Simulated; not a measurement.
# Charge state +1 of H_O in MgO (Fm-3m), part 2 of 2

Wanted: the geometry of H_O at charge +1 in MgO (Fm-3m), and the states that it brings. We take a cell of 64 host atoms with 1 O taken out and 1 H put in.

Plane-wave PAW DFT, PBEsol; relaxation and single points of a defect supercell at fixed charge in a uniform background.

So far: The structure; Relaxing the atoms, PBEsol.

### Step 3. Single point on the relaxed structure

Level of this step: plane-wave PAW DFT, PBEsol; single point of a charged defect supercell on the structure relaxed with PBEsol.

This run also reports how far each state near the gap is spread.

File qp1.point/input.yaml:

```yaml
crystal:
  checkpoint: "../qp1.relax_smeared.run"
  host: checkpoint
total_charge: 1
basis:
  ecutwfc: 420
  xc_grid: 2
hamiltonian:
  xc: pbesol
kpoints:
  mp_grid: { grid: [1, 1, 1] }
scf:
  occupations: { method: fermi_dirac, width: 0.01 }
  max_iter: 100
output:
  forces: true
  eigenvalues: true
  charged_corrections:
    epsilon: 3.25
    static_epsilon: 10.37
    defect_position: [0.25, 0.5, 0.5]
  eigenstates: { localisation: true }
  populations: true
  band_densities: [{ bands: [v1, v1] }, { bands: [c1, c1] }]
  write_density: true
  write_potential: true
  volumetric_format: npy
checkpoint:
  read: "../qp1.relax_smeared.run"
  write: "../qp1.point.run"
  compress: false
  write_wavefunctions: false
  write_every: 100000
```

On the command line:

```
$ dft run input.yaml --threads 4 --pin off --max-ram 7536MiB --backend cpu --events-out ev --progress --plain --runs-dir out
```

Numbers of over 12 decimals in the logs are rounded to 6 here.

Log:

```text
[...]
Warning: at least one further symmetry operation maps every atom of the structure, as the run holds it, onto an atom to within 1.93e-5 (fractional), and is not used: to satisfy it, and what else the atoms miss by up to 2.00e-5, twice [...]
crystal.checkpoint: the structure is that of <dir>, a `relax` run, at its step 5: its result, under pbesol at a charge of 1 e; 64 atoms read, 0 with a starting moment; crystal.structure_sha256 for this input is
[...]
Crystal: 64 atoms, lattice volume = 598.823 Å³
Basis set: ecut = 420 eV, 11753 PW (Γ), exchange–correlation on 120×120×120 points (8 copies of the dense FFT grid, shifted against one another)
Bands: 317, of which v1, the nominal top of the filled ones, is band 253 counted from 1 (252 counted from 0)
Symmetry: 1 space group operations
[...]
k-points: 1
[...]
SCF iter   1: F=—  HF=-78690.303280 eV  |F-HF|=—  |Δ(HF+E_count)|=         —  Δρ=3.98e-6  dr2=2.46e-8  ethr=1.54e-11  ⟨swp⟩=3.0  Hψ=778  notcnv=0
[...]
SCF iter   2: F=-78690.303280 eV  HF=-78690.303280 eV  |F-HF|=8.48e-9  |Δ(HF+E_count)|=   1.33e-8  Δρ=1.95e-6  dr2=5.89e-9  ethr=4.85e-12  ⟨swp⟩=13.0  Hψ=1925  notcnv=0
SCF 1 converged in 2 iterations: F = -78690.303280 eV  dr2 = 5.89e-9
[...]
SCF converged after 2 iterations
Free energy (F): -78690.303280 eV
[...]
Internal energy: -78690.303280 eV  (E = F + TS)
E sigma→0 (E₀):  -78690.303280 eV
Fermi energy:    10.316594 eV
[...]
--- Forces (eV/Å), atoms counted from 1 ---
  atom   1  Mg     0.00000838    -0.00007021     0.00071240
  atom   2  Mg    -0.00082668    -0.00034458    -0.00085969
  [... 9 atoms left out ...]
  atom  12  Mg    -0.00039040     0.00240679     0.00012386
  [... 6 atoms left out ...]
  atom  19  Mg     0.00111289     0.00002938     0.00289751
  [... 5 atoms left out ...]
  atom  25  Mg     0.00334376    -0.00007537     0.00027199
  [... 1 atom left out ...]
  atom  27  Mg     0.00053663     0.00023990    -0.00291469
  atom  28  Mg    -0.00034332    -0.00307484    -0.00004269
  atom  29  O      0.00073438     0.00001827    -0.00103893
  atom  30  O      0.00089003    -0.00106347    -0.00013835
  atom  31  H     -0.00033483     0.00019486    -0.00004993
  atom  32  O     -0.00034752    -0.00128249    -0.00120593
  [... 24 atoms left out ...]
  atom  57  Mg    -0.00261278     0.00000470    -0.00015335
  [... 7 atoms left out ...]
  max |Σ_I F_I| component: 2.03e-5 eV/Å
--- Charged-cell corrections in eV (Makov–Payne, q = +1.000 e, ε = 3.250 of the electrons, 10.370 with the ions) ---
[...]
E_corr1          = +0.745722  (monopole, q²α_M/2εL)
  F Makov-Payne    = n/a  (the rows are of the electrons' constant alone; dft place-levels tells what screens the charge)
[...]
--- Band table (eV) ---
[...]
--- Löwdin populations: 64 sites ---
  site symbol       q [e]
     0     Mg      8.4707
     1     Mg      8.4702
  [... 9 atoms left out ...]
    11     Mg      8.4790
  [... 6 atoms left out ...]
    18     Mg      8.4790
  [... 5 atoms left out ...]
    24     Mg      8.4790
  [... 1 atom left out ...]
    26     Mg      8.4790
    27     Mg      8.4790
    28      O      7.3698
    29      O      7.3698
    30      H      1.6348
    31      O      7.3698
  [... 24 atoms left out ...]
    56     Mg      8.4790
  [... 7 atoms left out ...]
  spilling = 0.009372 (of n_electrons = 506.000000)
--- Band densities, each state counted as filled ---
  window                                       electrons  max residual (eV)  cut levels
  bands: [v1, v1]                               2.000000            8.3e-10           1
  bands: [c1, c1]                               2.000000             2.5e-5           0
```

The job ended after 1.9 s (4 threads of Intel Xeon 6975P-C (Granite Rapids), shared host; peak memory 0.92 GiB; 6.2 s of CPU time).

States next to the filling edge at the first k-point, on the run's own zero (eigenstates.tsv). The participation number counts the atoms that a state is spread over, of 64; bands count from 0.

```
spin  band  energy (eV)  occupation  participation  largest share on  share
both   247        7.309        2.00           20.7               O13   0.09
both   248        7.309        2.00           20.3                O5   0.09
both   249        7.309        2.00           16.2               O40   0.09
both   250        7.870        2.00           33.1               O39   0.04
both   251        7.870        2.00           33.1               O39   0.04
both   252        7.870        2.00           32.6               O55   0.04
both   253       12.753        0.00           63.1               O39   0.02
both   254       14.278        0.00           10.3               H31   0.25
both   255       14.278        0.00           10.4               H31   0.25
both   256       14.278        0.00           10.6               H31   0.25
both   257       15.683        0.00           56.7               O48   0.03
```

Under PBEsol at the zone centre alone, the highest filled state is spread over 33 of 64 atoms, and the lowest empty one, 4.88 eV above it, is spread over 63 of 64 atoms.

Valence electrons by atom (Löwdin), nearest atoms first, with the excess over far atoms of the same element, which can also hold differences between inequivalent host sites (the log counts sites from 0):

```
atom  distance from the centre (Å)  electrons  excess
 H31                          0.01      1.635       -
Mg28                          2.19      8.479   0.008
Mg25                          2.19      8.479   0.008
Mg27                          2.20      8.479   0.008
Mg19                          2.20      8.479   0.008
Mg57                          2.20      8.479   0.008
Mg12                          2.20      8.479   0.008
 O30                          2.94      7.370  -0.001
```

Smooth density of the highest filled band in the ac plane at fractional y = 0.500, through the centre, with atoms of Mg and O and H within 0.45 Å of it.

Ten steps, logarithmic in the rise over the least value, from '0' (0.000 Å⁻³) to '9' (0.060 Å⁻³), each cell a mean:
```
001368985200001368974200
000246653100000246653100
210023321012210023321001
442001100134431001100013
874200000357752100000136
985200001369974201101358
874200001358974200001368
643100001235653100000246
321100000123331012220023
111000000011100135542001
000000000000000258874100
000000000000001369985201
000000000000001368974200
000000000000000246753100
221100000112220023431012
532100001134542001110135
863200001247874100000258
985200001368984200101368
985200101368863100100247
653100000246541000000024
321012210023310012210002
100134542001100134542000
001357874200000257864100
101479985200101369985201
```
Columns run along a (8.4 Å), rows up along c (8.4 Å). Atoms in or near the plane, at fractional coordinates: Mg at (0.00, 0.00), Mg at (0.25, 0.24), O at (0.00, 0.25), O at (0.25, 0.00), Mg at (0.99, 0.50), Mg at (0.25, 0.76), O at (0.00, 0.75), H at (0.25, 0.50), Mg at (0.50, 0.00), Mg at (0.75, 0.25), O at (0.50, 0.25), O at (0.75, 0.00), Mg at (0.51, 0.50), Mg at (0.75, 0.75) and more.

Smooth density of the lowest empty band in the ac plane at fractional y = 0.500, through the centre, with atoms of Mg and O and H within 0.45 Å of it.

Values in units of 1e-2 Å⁻³, 13 rows by 16 columns, each cell a mean:
```
0.3 0.3 0.1 1.0 1.6 0.2 0.3 0.3 0.2 0.2 0.1 0.8 1.4 0.1 0.2 0.2
0.1 0.3 0.4 0.1 0.1 0.3 0.4 0.2 0.1 0.2 0.3 0.2 0.1 0.2 0.2 0.1
2.0 0.1 0.3 0.2 0.2 0.3 0.1 0.9 2.7 0.3 0.2 0.2 0.3 0.2 0.1 1.8
1.2 0.1 0.1 0.1 0.1 0.1 0.0 0.5 2.0 0.3 0.2 0.3 0.3 0.2 0.1 1.6
0.1 0.0 0.0 0.0 0.0 0.0 0.0 0.1 0.1 0.2 0.4 0.3 0.2 0.4 0.3 0.1
0.1 0.0 0.1 1.0 1.4 0.3 0.0 0.1 0.2 0.3 0.2 0.5 0.9 0.1 0.3 0.2
0.1 0.0 0.3 2.6 4.1 0.8 0.0 0.0 0.3 0.2 0.1 2.0 3.3 0.3 0.1 0.2
0.1 0.0 0.0 0.4 0.6 0.2 0.0 0.1 0.2 0.3 0.2 0.2 0.3 0.2 0.4 0.2
0.1 0.0 0.1 0.0 0.0 0.0 0.0 0.1 0.2 0.2 0.4 0.3 0.3 0.4 0.2 0.2
2.1 0.1 0.1 0.2 0.2 0.1 0.1 0.9 3.4 0.5 0.2 0.3 0.4 0.2 0.1 2.5
0.9 0.1 0.3 0.2 0.2 0.3 0.2 0.4 1.2 0.2 0.2 0.2 0.2 0.3 0.1 0.8
0.2 0.4 0.3 0.1 0.1 0.2 0.4 0.2 0.1 0.2 0.2 0.1 0.1 0.2 0.3 0.2
0.3 0.3 0.1 1.7 2.7 0.3 0.3 0.3 0.3 0.2 0.1 1.4 2.4 0.2 0.2 0.2
```
Columns run along a (8.4 Å), rows up along c (8.4 Å). Atoms in or near the plane, at fractional coordinates: Mg at (0.00, 0.00), Mg at (0.25, 0.24), O at (0.00, 0.25), O at (0.25, 0.00), Mg at (0.99, 0.50), Mg at (0.25, 0.76), O at (0.00, 0.75), H at (0.25, 0.50), Mg at (0.50, 0.00), Mg at (0.75, 0.25), O at (0.50, 0.25), O at (0.75, 0.00), Mg at (0.51, 0.50), Mg at (0.75, 0.75) and more.

Electrostatic potential energy in the ac plane at fractional y = 0.500, through the centre, with atoms of Mg and O and H within 0.45 Å of it. With pseudopotentials it is smooth inside the atoms' cores, unlike the true potential.

Ten even steps from '_' (-67 eV) to '@' (11 eV), each cell a mean:
```
..==%%@@%%====**@@@@##::..==%%@@%%++==**@@@@##::
**##@@@@@@%%##%%@@@@%%##**##@@@@@@%%##@@@@@@%%##
@@@@@@@@@@@@@@@@@@@@@@@@@@@@@@@@@@@@@@@@@@@@@@@@
@@@@@@@@@@####%%@@@@@@@@@@@@@@@@@@%%%%%%@@@@@@@@
++##@@@@##--..==%%@@@@**++##@@@@##==::++%%@@@@**
--++%%@@**____::##@@##==--++@@@@**..__::%%@@%%==
--++@@@@##--::++%%@@##====**@@@@##::..==%%@@%%++
##%%@@@@@@####%%@@@@@@####%%@@@@%%##**##@@@@@@%%
@@@@@@@@@@@@@@@@@@@@@@@@@@@@@@@@@@@@@@@@@@@@@@@@
%%@@@@@@@@@@@@@@@@@@@@%%%%%%@@@@@@@@@@@@@@@@@@%%
--**%%@@@@@@%%@@@@@@%%++::==%%@@%%**++##@@@@##--
__==%%@@@@**==%%@@@@##::__..##@@##==--++@@%%++__
..++%%@@@@%%**@@@@@@##--__--##@@%%++==**@@@@++..
**%%@@@@@@@@@@@@@@@@%%##**##@@@@@@%%##@@@@@@%%**
@@@@@@@@@@@@@@@@@@@@@@@@@@@@@@@@@@@@@@@@@@@@@@@@
%%@@@@@@@@%%%%@@@@@@@@@@%%@@@@@@@@%%%%%%@@@@@@@@
++##@@@@%%++==**%%@@%%++++##@@@@##==--**%%@@@@**
--++%%@@**..__--%%@@##==--++@@@@**..__--%%@@%%==
==**@@@@**..__--%%@@%%====**@@@@**::__==%%@@%%++
##@@@@@@%%++++##@@@@@@%%%%@@@@@@%%##**##@@@@@@%%
@@@@@@@@@@@@%%@@@@@@@@@@@@@@@@@@@@@@@@@@@@@@@@@@
%%%%@@@@@@@@%%@@@@@@@@%%%%%%@@@@@@@@@@@@@@@@@@%%
--**%%@@@@**++##@@@@##==--++%%@@@@**++##@@@@##==
__--%%@@##==--++@@@@**..__::%%@@##==--++@@@@**__
```
Columns run along a (8.4 Å; values clipped at the 3rd and 97th percentile), rows up along c (8.4 Å). Atoms in or near the plane, at fractional coordinates: Mg at (0.00, 0.00), Mg at (0.25, 0.24), O at (0.00, 0.25), O at (0.25, 0.00), Mg at (0.99, 0.50), Mg at (0.25, 0.76), O at (0.00, 0.75), H at (0.25, 0.50), Mg at (0.50, 0.00), Mg at (0.75, 0.25), O at (0.50, 0.25), O at (0.75, 0.00), Mg at (0.51, 0.50), Mg at (0.75, 0.75) and more.

From the caveats of place-levels on the PBEsol run of this state at the zone centre alone, each cut to its opening words:

- charge +1: it parts from the run at its places by a charge that spreads by about 3.3 Å along one vector (1.5 Å or more is wide), by its potential at epsilon 3.25, taken [...]
- charge +1: its only k-point is the zone centre, where a defect's energies can be off by tenths of an eV or more

### Step 4. Summary of results

| Quantity | Value |
| --- | --- |
| charge | +1 |
| total moment | none, the run has no spin polarisation |
| energy gained in the first finished relaxation of this state as set up | 1.53 eV, from the randomly displaced start |
| largest displacement from the ideal sites | 0.09 Å |
| neighbours of H31 | Mg 2.20, Mg 2.20, Mg 2.20, Mg 2.20, Mg 2.20, Mg 2.20 Å |
| move of H31 off its site | 0.00 Å |
| highest filled state at the first k-point | spread over 33 of 64 atoms |
| lowest empty state at the first k-point | 4.88 eV above it, spread over 63 of 64 atoms |

**Reading.** At charge +1 the cell relaxes by 1.53 eV from its start (a figure that depends in part on that start) in its first finished relaxation; after the last one (PBEsol) atoms stand up to 0.09 Å from the ideal sites; at the first k-point the highest filled state is spread over 33 of 64 atoms and the lowest empty one lies 4.88 eV above it. place-levels (PBEsol) holds charge +1 at 0 μB. The energy fell by 1.532 eV from the randomly displaced start; against the sites as typed, Mg25 ends farthest off, by 0.09 Å, once the mean shift is taken out. Against a neutral run at the same places, place-levels reads the difference in charge as wide (3.35 Å where it is widest against the cell, wide from 1.46 Å); the carrier so read can be that of either run. What this leaves open: sampling at the zone centre alone can move energies of charged and open-shell states by tenths of an eV or more in cells of this size; the images are only 8.4 Å apart; PBEsol makes the gap too small and tends to spread out bound carriers.

[Logs are printed without paths, hosts, clocks, repeated set-up lines and the standing remarks that a program may print on its own settings, such as how far it seeks lower states.]

[Hosts, paths, dates, database ids (printed as entryN), source tags and the programs' standing remarks are cut or masked in the printed files.]

[A defect's name tells the site on which it was built; relaxed atoms can leave that site.]

[For some hosts the program warned that the k-mesh of the response run may be too coarse for force constants and the static dielectric constant; such warnings are not shown here.]
